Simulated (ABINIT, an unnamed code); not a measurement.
# Do two plane-wave codes agree on SF6 (Im-3m)?, part 2 of 2

At matched settings, how closely do two programs agree for SF6 (Im-3m)?

ABINIT 10.8.3 and the unnamed code; LDA and many-body steps on it, plane waves. Known limits of the many-body steps: not at the basis limit; coarse k mesh.

So far. Step 3 (Screening, 2×2×2 mesh, 86 bands, screening to 114.3 eV): Local fields lower ε∞ by 11 %. On a Γ-centred mesh this coarse the value itself is usually too large, while a short band sum pulls it down. Step 4 (ABINIT, norm-conserving, Godby-Needs plasmon pole): The gap on the mesh goes from 6.13 eV to 12.00 eV, a correction of +5.87 eV.

## (6) ABINIT, norm-conserving, contour deformation

This step: G0W0 on LDA, plane waves, norm-conserving pseudopotentials.

File run.abi:

```
acell 3*1.0 Angstrom
rprim 
  -2.873504736200 2.873504736200 2.873504736200
  2.873504736200 -2.873504736200 2.873504736200
  2.873504736200 2.873504736200 -2.873504736200
ntypat 2
znucl 16 9
natom 7
typat 1 2 2 2 2 2 2
xred 
  0.000000000000 0.000000000000 0.000000000000
  0.725627210000 0.725627210000 0.000000000000
  0.274372790000 0.274372790000 0.000000000000
  0.000000000000 0.274372790000 0.274372790000
  0.000000000000 0.725627210000 0.725627210000
  0.725627210000 0.000000000000 0.725627210000
  0.274372790000 0.000000000000 0.274372790000
pp_dirpath "pseudos"
pseudos "S.upf, F.upf"
ecut 36
ngkpt 2 2 2
nshiftk 1
shiftk 0 0 0
kptopt 1
chksymbreak 0
istwfk *1
occopt 1
irdwfk 1
optdriver 4
nband 86
gwcalctyp 2
ecutsigx 36
symsigma 1
nkptgw 1
kptgw 
  0.0000000000 0.0000000000 0.0000000000
bdgw 
  22 26
ecuteps 4.2
irdscr 1
indata_prefix "in"
outdata_prefix "out"
tmpdata_prefix "tmp"
fftgw 31
```

Command:

```bash
OMP_NUM_THREADS=1 mpirun -n 4 abinit run.abi > log
```

Numbers of over 12 decimals in the logs are rounded to 6 here.

Output:

```text
.Version 10.8.3 of ABINIT. v10.8.2 released Aug 2026.

 Symmetries : space group Im -3 m (#229); Bravais cI (body-center cubic)
[... echo of the input left out ...]
== DATASET  1 ==================================================================
-   mpi_nproc: 4, omp_nthreads: 1 (-1 if OMP is not activated)

--- !DatasetInfo
iteration_state: {dtset: 1, }
dimensions: {natom: 7, nkpt: 3, mband: 86, nsppol: 1, nspinor: 1, nspden: 1, mpw: 6620, }
cutoff_energies: {ecut:  36.0, pawecutdg:  -1.0, }
electrons: {nelect:   4.80000000E+01, charge:   0.00000000E+00, occopt:   1.00000000E+00, tsmear:   1.00000000E-02, }

 SIGMA: Calculation of the GW corrections

 Based on a program developped by R.W. Godby, V. Olevano, G. Onida, and L. Reining.
 Incorporated in ABINIT by V. Olevano, G.-M. Rignanese, and M. Torrent.
.Using double precision arithmetic ; gwpc =  8

[... cell and pseudopotentials left out ...]
--------------------------------------------------------------------------------

 ==== K-mesh for the wavefunctions ====
 Number of points in the irreducible wedge :     3
[... list of points left out ...]
 Together with 48 symmetry operations and time-reversal symmetry
 yields     8 points in the full Brillouin Zone.

 ==== Q-mesh for screening function ====
 Number of points in the irreducible wedge :     3
[... list of points left out ...]
 Together with 48 symmetry operations and time-reversal symmetry
 yields     8 points in the full Brillouin Zone.

 vcoul_init : cutoff-mode = AUXILIARY_FUNCTION
 q-points for optical limit:   1
     1)      0.000010    0.000020    0.000030
 setmesh: FFT mesh size selected  =    45x   45x   45
          total number of points  =        91125

 Number of electrons calculated from density =   48.0000; Expected =   48.0000
[...]
number of symmetry operations                      48
 number of k-points in BZ                            8
 number of q-points in BZ                            8
 number of frequencies for dSigma/dE                 9
 frequency step for dSigma/dE [eV]                0.25
 number of omega for Sigma on real axis              0
 max omega for Sigma on real axis  [eV]           0.00
 zcut for avoiding poles [eV]                     0.10

 EPSILON^-1 parameters (SCR file):
 dimension of the eps^-1 matrix on file            249
 dimension of the eps^-1 matrix used               249
 number of plane-waves for wavefunctions          6603
 number of bands                                    86
 number of q-points in IBZ                           3
 number of frequencies                              24
 number of real frequencies                         16
 number of imag frequencies                          8

 matrix elements of self-energy operator (all in [eV])

 Perturbative Calculation

--- !SelfEnergy_ee
iteration_state: {dtset: 1, }
kpoint     : [   0.000,    0.000,    0.000, ]
spin       : 1
KS_gap     :    6.132
QP_gap     :   11.971
Delta_QP_KS:    5.839
data: !SigmaeeData |
     Band     E0 <VxcDFT>   SigX SigC(E0)      Z dSigC/dE  Sig(E)    E-E0       E
       22  -3.665 -23.540 -31.261   4.907   0.829  -0.206 -25.874  -2.334  -5.999
       22   0.000   0.000   0.000   0.000   0.000   0.000   0.000   0.000   0.000
       23  -3.665 -23.540 -31.261   4.907   0.829  -0.206 -25.874  -2.334  -5.999
[...]
26   6.635 -10.216  -5.170  -2.131   0.904  -0.106  -7.581   2.635   9.270
       26   0.000   0.000   0.000  -0.001   0.000   0.000  -0.001  -0.001  -0.001

== END DATASET(S) ==============================================================
================================================================================

 -outvars: echo values of variables after computation  --------
           etotal      0.0000000000E+00
            nband          86
             nkpt           3
          spgroup         229
 [... the other variables as echoed above ...]

 Calculation completed.
```

Hardware: 4 MPI ranks of Intel Xeon Platinum 8259CL at 2.50GHz (Skylake/Cascade Lake), shared host.

Numbers from this step:

- G0W0 gap on the points computed: 11.97 eV
- starting gap on the mesh: 6.132 eV
- k of the valence top: 0, 0, 0
- k of the conduction bottom: 0, 0, 0
- Z at the valence top: 0.829
- Z at the conduction bottom: 0.873
- least direct G0W0 gap on the computed points: 11.97 eV

Against G0W0 in ABINIT (2×2×2 mesh, 86 bands, screening to 114.3 eV, Godby-Needs plasmon pole), the gap moves by −0.028 eV.

## (7) the unnamed code, norm-conserving, Godby-Needs plasmon pole

This step: unnamed code; G0W0 on LDA, plane waves, norm-conserving pseudopotentials.

Now the one-shot GW correction: screening in the RPA, then the self-energy of the levels asked for.

File input.yaml:

```yaml
crystal:
  lattice:
    - [-2.8735047362, 2.8735047362, 2.8735047362]
    - [2.8735047362, -2.8735047362, 2.8735047362]
    - [2.8735047362, 2.8735047362, -2.8735047362]
  atoms:
    - { symbol: S, position: [0.0, 0.0, 0.0] }
    - { symbol: F, position: [0.72562721, 0.72562721, 0.0] }
    - { symbol: F, position: [0.27437279, 0.27437279, 0.0] }
    - { symbol: F, position: [0.0, 0.27437279, 0.27437279] }
    - { symbol: F, position: [0.0, 0.72562721, 0.72562721] }
    - { symbol: F, position: [0.72562721, 0.0, 0.72562721] }
    - { symbol: F, position: [0.27437279, 0.0, 0.27437279] }
kpoints:
  mp_grid: { grid: [2, 2, 2] }
hamiltonian:
  xc: lda
  pseudopotentials: { kind: nc, accuracy: standard }
scf:
  occupations: { method: fixed }
gw:
  n_empty_bands: 62
  ecut_chi: 114.29
  qp_bands: [v2, c2]
  qp_kpoints: [[0.0, 0.0, 0.0]]
  screening: { model: godby_needs }
  pair_densities: pseudo
  plasmon_pole_fit_frequency: 26.4077
basis:
  ecutwfc: 979.61
```

Command:

```bash
dft run input.yaml --threads 4 --pin off --max-ram 7372MiB --backend cpu --events-out ev --progress --plain --runs-dir out
```

Output:

```text
Warning: basis.ecutwfc = 979.61 eV is below the records' recommended 1142.878222 eV, and the density's cutoff is lower with it unless basis.ecutrho_ratio is high enough to keep the records' density cutoff: compare with a run at a higher cutoff
Engine: dft, x86_64-unknown-linux-gnu
Pseudopotentials: kind: nc
Pseudopotential: S, nc, valence charge 6, recommended cutoff 734.707429 eV (normal), S.nc.paw (PseudoDojo's, or run here from an input of PseudoDojo's; its table is named by hamiltonian.pseudopotentials.accuracy)
Pseudopotential: F, nc, valence charge 7, recommended cutoff 1142.878222 eV (normal), F.nc.paw (PseudoDojo's, or run here from an input of PseudoDojo's; its table is named by hamiltonian.pseudopotentials.accuracy)
Functional definition: SPW92
  exchange = slater_x
  correlation = pw_c
Crystal: 7 atoms, lattice volume = 94.906 Å³
Basis set: ecut = 979.61 eV, 6603 PW (Γ)
Bands: 31, of which v1, the nominal top of the filled ones, is band 24 counted from 1 (23 counted from 0)
Symmetry: 48 space group operations
Space group: Im-3m (ITA 229), of the structure as read, at distance tolerance 4.6e-5 Å
k-points: 3 of 8
Non-local potential: S, projectors of the file, l = 0: 2, l = 1: 2, l = 2: 2
Non-local potential: F, projectors of the file, l = 0: 2, l = 1: 2, l = 2: 1
Initial density: superposition of atomic densities (chi_scale 0.1, normalization cell, long waves kept (reshape's long-wave potential 0.09 eV rms))
Initial wavefunctions: pseudopotential atomic-orbital guess
Functional: x = slater, c = lda
SCF iter   1: F=—  HF=-4313.587787 eV  |F-HF|=—  |Δ(HF+E_count)|=         —  Δρ=9.54e-2  dr2=4.27e0  ethr=3.10e-3  ⟨swp⟩=5.3  Hψ=446  notcnv=0  defer=14
preconditioner: auto → Resta (q_TF=auto, 2.435 Å⁻¹)  ε∞=2.7  [insulator: Δε(μ)=7.371 eV  Ē_g=20.289 eV  n_scr=18 (ndim 8)  ℏωp=26.4 eV  f_vac=0.295  ε∞_Penn≈2.7]
SCF iter   2: F=—  HF=-4312.283923 eV  |F-HF|=—  |Δ(HF+E_count)|=    1.30e0  Δρ=4.44e-2  dr2=3.14e-1  ethr=3.10e-3  ⟨swp⟩=3.0  Hψ=200  notcnv=0  defer=12
SCF iter   3: F=—  HF=-4312.192738 eV  |F-HF|=—  |Δ(HF+E_count)|=   9.12e-2  Δρ=1.74e-2  dr2=5.50e-2  ethr=6.54e-4  ⟨swp⟩=2.0  Hψ=165  notcnv=0  defer=13
SCF iter   4: F=—  HF=-4312.176376 eV  |F-HF|=—  |Δ(HF+E_count)|=   1.64e-2  Δρ=1.16e-3  dr2=4.74e-4  ethr=1.15e-4  ⟨swp⟩=3.0  Hψ=152  notcnv=0  defer=13
SCF iter   5: F=—  HF=-4312.176477 eV  |F-HF|=—  |Δ(HF+E_count)|=   1.01e-4  Δρ=3.58e-4  dr2=4.74e-5  ethr=9.87e-7  ⟨swp⟩=2.3  Hψ=154  notcnv=0  defer=13
SCF iter   6: F=—  HF=-4312.176504 eV  |F-HF|=—  |Δ(HF+E_count)|=   2.70e-5  Δρ=3.96e-5  dr2=6.27e-7  ethr=9.88e-8  ⟨swp⟩=1.7  Hψ=125  notcnv=0  defer=10
SCF iter   7: F=-4312.176504 eV  HF=-4312.176504 eV  |F-HF|=5.76e-9  |Δ(HF+E_count)|=   3.28e-7  Δρ=8.33e-6  dr2=2.16e-8  ethr=2.08e-10  ⟨swp⟩=14.3  Hψ=480  notcnv=0
SCF 1 converged in 7 iterations: F = -4312.176504 eV  dr2 = 2.16e-8
NSCF: frozen V_eff on 3 k-points
G₀W₀ screening: q 1/3
[... further progress lines ...]
NSCF: frozen V_eff on 1 k-points
SCF converged after 7 iterations
Free energy (F): -4312.176504 eV
Harris-Foulkes:  -4312.176504 eV  (|F-HF|=5.76e-9)
Internal energy: -4312.176504 eV  (E = F + TS)
E sigma→0 (E₀):  -4312.176504 eV
Fermi energy:    -2.035381 eV
--- Per-component energies (eV) ---
  E_band       = -473.173407
  E_kinetic    = 2751.312481
  E_local      = -5248.063306  (includes V_loc(G=0)·N_el)
  E_nonlocal   = -404.686645
  E_hartree    = 1757.292125
  E_xc         = -969.155826
  E_vxc        = -1086.326580  (∫ρ·V_xc dr)
  E_ewald      = -2198.875333
  E_smearing   = -0.000000  (= −TS)
  E_closure    = 0.000000  (closes the sum)
  Σ components = -4312.176504   (vs F -4312.176504, Δ=0.00e0)
--- Band table (eV) ---
  k-point 0: bands = [... 20 lower, -3.1811, -2.0354, -2.0354, -2.0354, 4.0960, 8.2642, 10.0555, 10.0555, ... 3 higher]
  k-point 1: bands = [... 20 lower, -3.1477, -2.2360, -2.1568, -2.1367, 5.0895, 8.9404, 9.2369, 10.1150, ... 3 higher]
  k-point 2: bands = [... 20 lower, -3.1198, -2.0936, -2.0936, -2.0936, 4.6357, 9.9156, 9.9156, 9.9156, ... 3 higher]
--- G₀W₀: ω_p = 26.4077 eV, 8 q-points, 62 empty bands' worth ---
  eigenvalues of the whole cell's RPA ε∞ on this k-mesh (on a slab, of 1 + 4πα/V) = 1.7567, 1.7567, 1.7567; static W/v taken at q = 0 is 0.569240
  GN-PPA: 100766/563701 pairs with Re ω̃² < 0 across q-mesh
  bands read: the sum over 86 bands ends inside a degenerate multiplet in 1 slot, whose members it reads at an even weight; the widest, k=2: bands 86 to 88 (counted from 1) at 1/3 each
    ik  band        ε_KS         Σx   Σc(E_QP)       V_xc       Z   E_QP_lin       E_QP  E_QP is
     0    23     -2.0354   -32.0020     5.7279   -23.5397  0.8331    -4.8079    -4.7698  root
     0    24     -2.0354   -32.0020     5.7279   -23.5397  0.8331    -4.8079    -4.7698  root
     0    25      4.0960   -12.5580    -2.5967   -18.4850  0.8705     7.4547     7.4264  root
     0    26      8.2642    -5.1731    -2.5766   -10.2165  0.9032    10.7499    10.7310  root
```

Run time: 3.1 s. Hardware: 4 threads; peak memory 0.62 GiB.

In the SCF lines HF is the Harris–Foulkes energy and dr2 the Hartree energy of the density residual, in eV; the loop may stop once dr2 is under the threshold and the program's other checks hold. Hψ counts applications of the Hamiltonian.

Numbers from this step:

* G0W0 gap on the points computed: 12.20 eV
* starting gap on the mesh: 6.131 eV
* Z at the valence top: 0.8331
* Z at the conduction bottom: 0.8705
* k of the valence top: 0, 0, 0
* k of the conduction bottom: 0, 0, 0
* gap by the linearised equation: 12.26 eV

Against G0W0 in ABINIT (2×2×2 mesh, 86 bands, screening to 114.3 eV, Godby-Needs plasmon pole), the gap moves by +0.198 eV.

## (8) the unnamed code, PAW, contour deformation

This step: G0W0 on LDA, plane waves, PAW.

input.yaml, as its differences from that of step 7:

```diff
@@ -17,3 +17,2 @@
   xc: lda
-  pseudopotentials: { kind: nc, accuracy: standard }
 scf:
@@ -25,6 +24,2 @@
   qp_kpoints: [[0.0, 0.0, 0.0]]
-  screening: { model: godby_needs }
-  pair_densities: pseudo
-  plasmon_pole_fit_frequency: 26.4077
-basis:
-  ecutwfc: 979.61
+  screening: { model: contour_deformation }
```

Output:

```text
[...]
Crystal: 7 atoms, lattice volume = 94.906 Å³
Basis set: ecut = 420 eV, 1865 PW (Γ)
Bands: 31, of which v1, the nominal top of the filled ones, is band 24 counted from 1 (23 counted from 0)
Symmetry: 48 space group operations
[...]
k-points: 3 of 8
[...]
SCF iter   1: F=—  HF=-5628.049082 eV  |F-HF|=—  |Δ(HF+E_count)|=         —  Δρ=1.56e-2  dr2=1.36e-1  ethr=1.77e-3  ⟨swp⟩=5.0  Hψ=452  notcnv=0  defer=11
[...]
SCF iter   6: F=-5628.007322 eV  HF=-5628.007322 eV  |F-HF|=3.82e-8  |Δ(HF+E_count)|=   9.56e-7  Δρ=7.77e-6  dr2=4.28e-8  ethr=2.08e-10  ⟨swp⟩=10.0  Hψ=353  notcnv=0
SCF 1 converged in 6 iterations: F = -5628.007322 eV  dr2 = 4.28e-8
[...]
NSCF: frozen V_eff on 3 k-points
G₀W₀ screening: q 1/3
[... further progress lines ...]
[...]
SCF converged after 6 iterations
Free energy (F): -5628.007322 eV
[...]
Internal energy: -5628.007322 eV  (E = F + TS)
E sigma→0 (E₀):  -5628.007322 eV
Fermi energy:    -2.065551 eV
[...]
--- Band table (eV) ---
  k-point 0: bands = [... 20 lower, -3.1980, -2.0656, -2.0656, -2.0656, 4.0997, 8.2151, 10.0195, 10.0195, ... 3 higher]
  k-point 1: bands = [... 20 lower, -3.1795, -2.2663, -2.1869, -2.1669, 5.1065, 8.8932, 9.1912, 10.0796, ... 3 higher]
  k-point 2: bands = [... 20 lower, -3.1529, -2.1245, -2.1245, -2.1245, 4.6473, 9.8769, 9.8769, 9.8769, ... 3 higher]
--- G₀W₀: contour deformation, 5 samples at zero and on the imaginary axis and 1 off it, 8 q-points, 62 empty bands' worth ---
[...]
0    23     -2.0656   -33.4880     5.8469   -25.2841  0.8209    -4.4669    -4.4226  root
     0    24     -2.0656   -33.4880     5.8469   -25.2841  0.8209    -4.4669    -4.4226  root
     0    25      4.0997   -15.5129    -2.6476   -21.8849  0.8667     7.8876     7.8242  root
     0    26      8.2151    -6.0709    -2.6053   -11.2699  0.8973    10.8396    10.8087  root
```

Wall time 2 s (4 threads); peak memory 0.47 GiB.

This step gave:

```yaml
g0w0_gap_on_the_points_computed: 12.25 eV
starting_gap_on_the_mesh: 6.165 eV
z_at_the_valence_top: 0.8209
z_at_the_conduction_bottom: 0.8667
k_of_the_valence_top: 0, 0, 0
k_of_the_conduction_bottom: 0, 0, 0
gap_by_the_linearised_equation: 12.35 eV
```

Against G0W0 in ABINIT (2×2×2 mesh, 86 bands, screening to 114.3 eV, contour deformation), the gap moves by +0.277 eV.

## (9) the unnamed code, norm-conserving, contour deformation

This step: G0W0 on LDA, plane waves, norm-conserving pseudopotentials.

input.yaml, as its differences from that of step 8:

```diff
@@ -17,2 +17,3 @@
   xc: lda
+  pseudopotentials: { kind: nc, accuracy: standard }
 scf:
@@ -25 +26,4 @@
   screening: { model: contour_deformation }
+  pair_densities: pseudo
+basis:
+  ecutwfc: 979.61
```

Output:

```text
[...]
Crystal: 7 atoms, lattice volume = 94.906 Å³
Basis set: ecut = 979.61 eV, 6603 PW (Γ)
Bands: 31, of which v1, the nominal top of the filled ones, is band 24 counted from 1 (23 counted from 0)
Symmetry: 48 space group operations
[...]
k-points: 3 of 8
[...]
k-point 2: bands = [... 20 lower, -3.1198, -2.0936, -2.0936, -2.0936, 4.6357, 9.9156, 9.9156, 9.9156, ... 3 higher]
[...]
0    23     -2.0354   -32.0020     5.7622   -23.5397  0.8247    -4.7947    -4.7355  root
     0    24     -2.0354   -32.0020     5.7622   -23.5397  0.8247    -4.7947    -4.7355  root
     0    25      4.0960   -12.5580    -2.6266   -18.4850  0.8670     7.4443     7.3964  root
     0    26      8.2642    -5.1731    -2.5930   -10.2165  0.8980    10.7418    10.7147  root
[key lines of the parts left out:]
SCF converged after 7 iterations
Free energy (F): -4312.176504 eV
Fermi energy:    -2.035381 eV
```

The job ended after 3 s (4 threads; peak memory 0.61 GiB; 10 s of CPU time).

This step gave:

- G0W0 gap on the points computed: 12.13 eV
- starting gap on the mesh: 6.131 eV
- k of the valence top: 0, 0, 0
- k of the conduction bottom: 0, 0, 0
- gap by the linearised equation: 12.24 eV

Against G0W0 in ABINIT (2×2×2 mesh, 86 bands, screening to 114.3 eV, contour deformation), the gap moves by +0.162 eV.

## (10) Side by side

Times are wall times on the hardware named with each run, good to a factor of about two.

```csv
run,mesh,bands,screening cutoff (eV),DFT gap (eV),gap on the mesh (eV),direct (eV),ε∞ used,time
"ABINIT, norm-conserving, Godby-Needs plasmon pole",2×2×2,86,114.3,6.132,11.998,11.998,1.75,-
"ABINIT, norm-conserving, contour deformation",2×2×2,86,114.3,6.132,11.970,11.970,1.75,-
"unnamed code, norm-conserving, Godby-Needs plasmon pole",2×2×2,86,114.29,6.131,12.196,-,1.76,3.1 s
"unnamed code, PAW, contour deformation",2×2×2,86,114.29,6.165,12.247,-,1.76,2 s
"unnamed code, norm-conserving, contour deformation",2×2×2,86,114.29,6.131,12.132,-,1.76,3 s
```

## (11) Summary of results

| Item | Value |
| --- | --- |
| ABINIT, norm-conserving, Godby-Needs plasmon pole | 11.998 eV |
| ABINIT, norm-conserving, contour deformation | 11.970 eV |
| unnamed code, norm-conserving, Godby-Needs plasmon pole | 12.196 eV |
| unnamed code, PAW, contour deformation | 12.247 eV |
| unnamed code, norm-conserving, contour deformation | 12.132 eV |
| known limits | not at the basis limit; coarse k mesh |

**Reading.** The unnamed code, norm-conserving, Godby-Needs plasmon pole lies +0.198 eV from ABINIT, norm-conserving, Godby-Needs plasmon pole; the starts differ by −0.0004 eV and the shifts by +0.199 eV. The unnamed code solves the quasiparticle equation for its root while ABINIT linearises it; linearised, the unnamed code gives 12.263 eV, +0.265 eV from ABINIT. The unnamed code, PAW, contour deformation lies +0.277 eV from ABINIT, norm-conserving, contour deformation; the starts differ by +0.033 eV and the shifts by +0.243 eV. The unnamed code solves the quasiparticle equation for its root while ABINIT linearises it; linearised, the unnamed code gives 12.354 eV, +0.385 eV from ABINIT. The unnamed code, norm-conserving, contour deformation lies +0.162 eV from ABINIT, norm-conserving, contour deformation; the starts differ by −0.0004 eV and the shifts by +0.162 eV. The unnamed code solves the quasiparticle equation for its root while ABINIT linearises it; linearised, the unnamed code gives 12.239 eV, +0.269 eV from ABINIT. Rows with PAW differ in potentials and in the treatment of core-valence exchange; only pairs with norm-conserving files and the same frequency model test the programs themselves. The unnamed code builds its density on the GW mesh itself and its time holds the whole chain; ABINIT read a density from a denser mesh. Bands and cutoff are finite, so the gap is not at the basis limit. The miss can reach some tenths of an eV and take either sign; the mesh is an error of its own. In the G0W0 runs levels were corrected at 1 k point alone, so a gap called «on the mesh» is the least over those, and an edge elsewhere would be missed. The 2×2×2 mesh is coarse for this cell (its supercell is 10 Å along the shortest edge). The RPA ε∞ on it, from the LDA start, is 1.76; such meshes misread the long-range screening, most where the gap is narrow.

[Paths, hosts, dates, memory and timing lines, banners, echoed tables and standing remarks are left out of the program output.]

[Logs are printed without paths, hosts, clocks, repeated set-up lines and the standing remarks that a program may print on its own settings, such as how far it seeks lower states.]

[Runs of the session that timed out or met a known fault of the program may be left out.]

[Hosts, paths, dates, database ids (printed as entryN), source tags and the programs' standing remarks are cut or masked in the printed files.]

[G0W0 gaps are taken among the corrected bands and points alone; a level outside them can change the order at an edge.]

[Where the unnamed code stands beside ABINIT at settings called matched, ABINIT's density can come from a denser mesh and the files from another edition; pairs whose starting gaps differed by over 0.03 eV were left out, so agreement reads better than it is.]
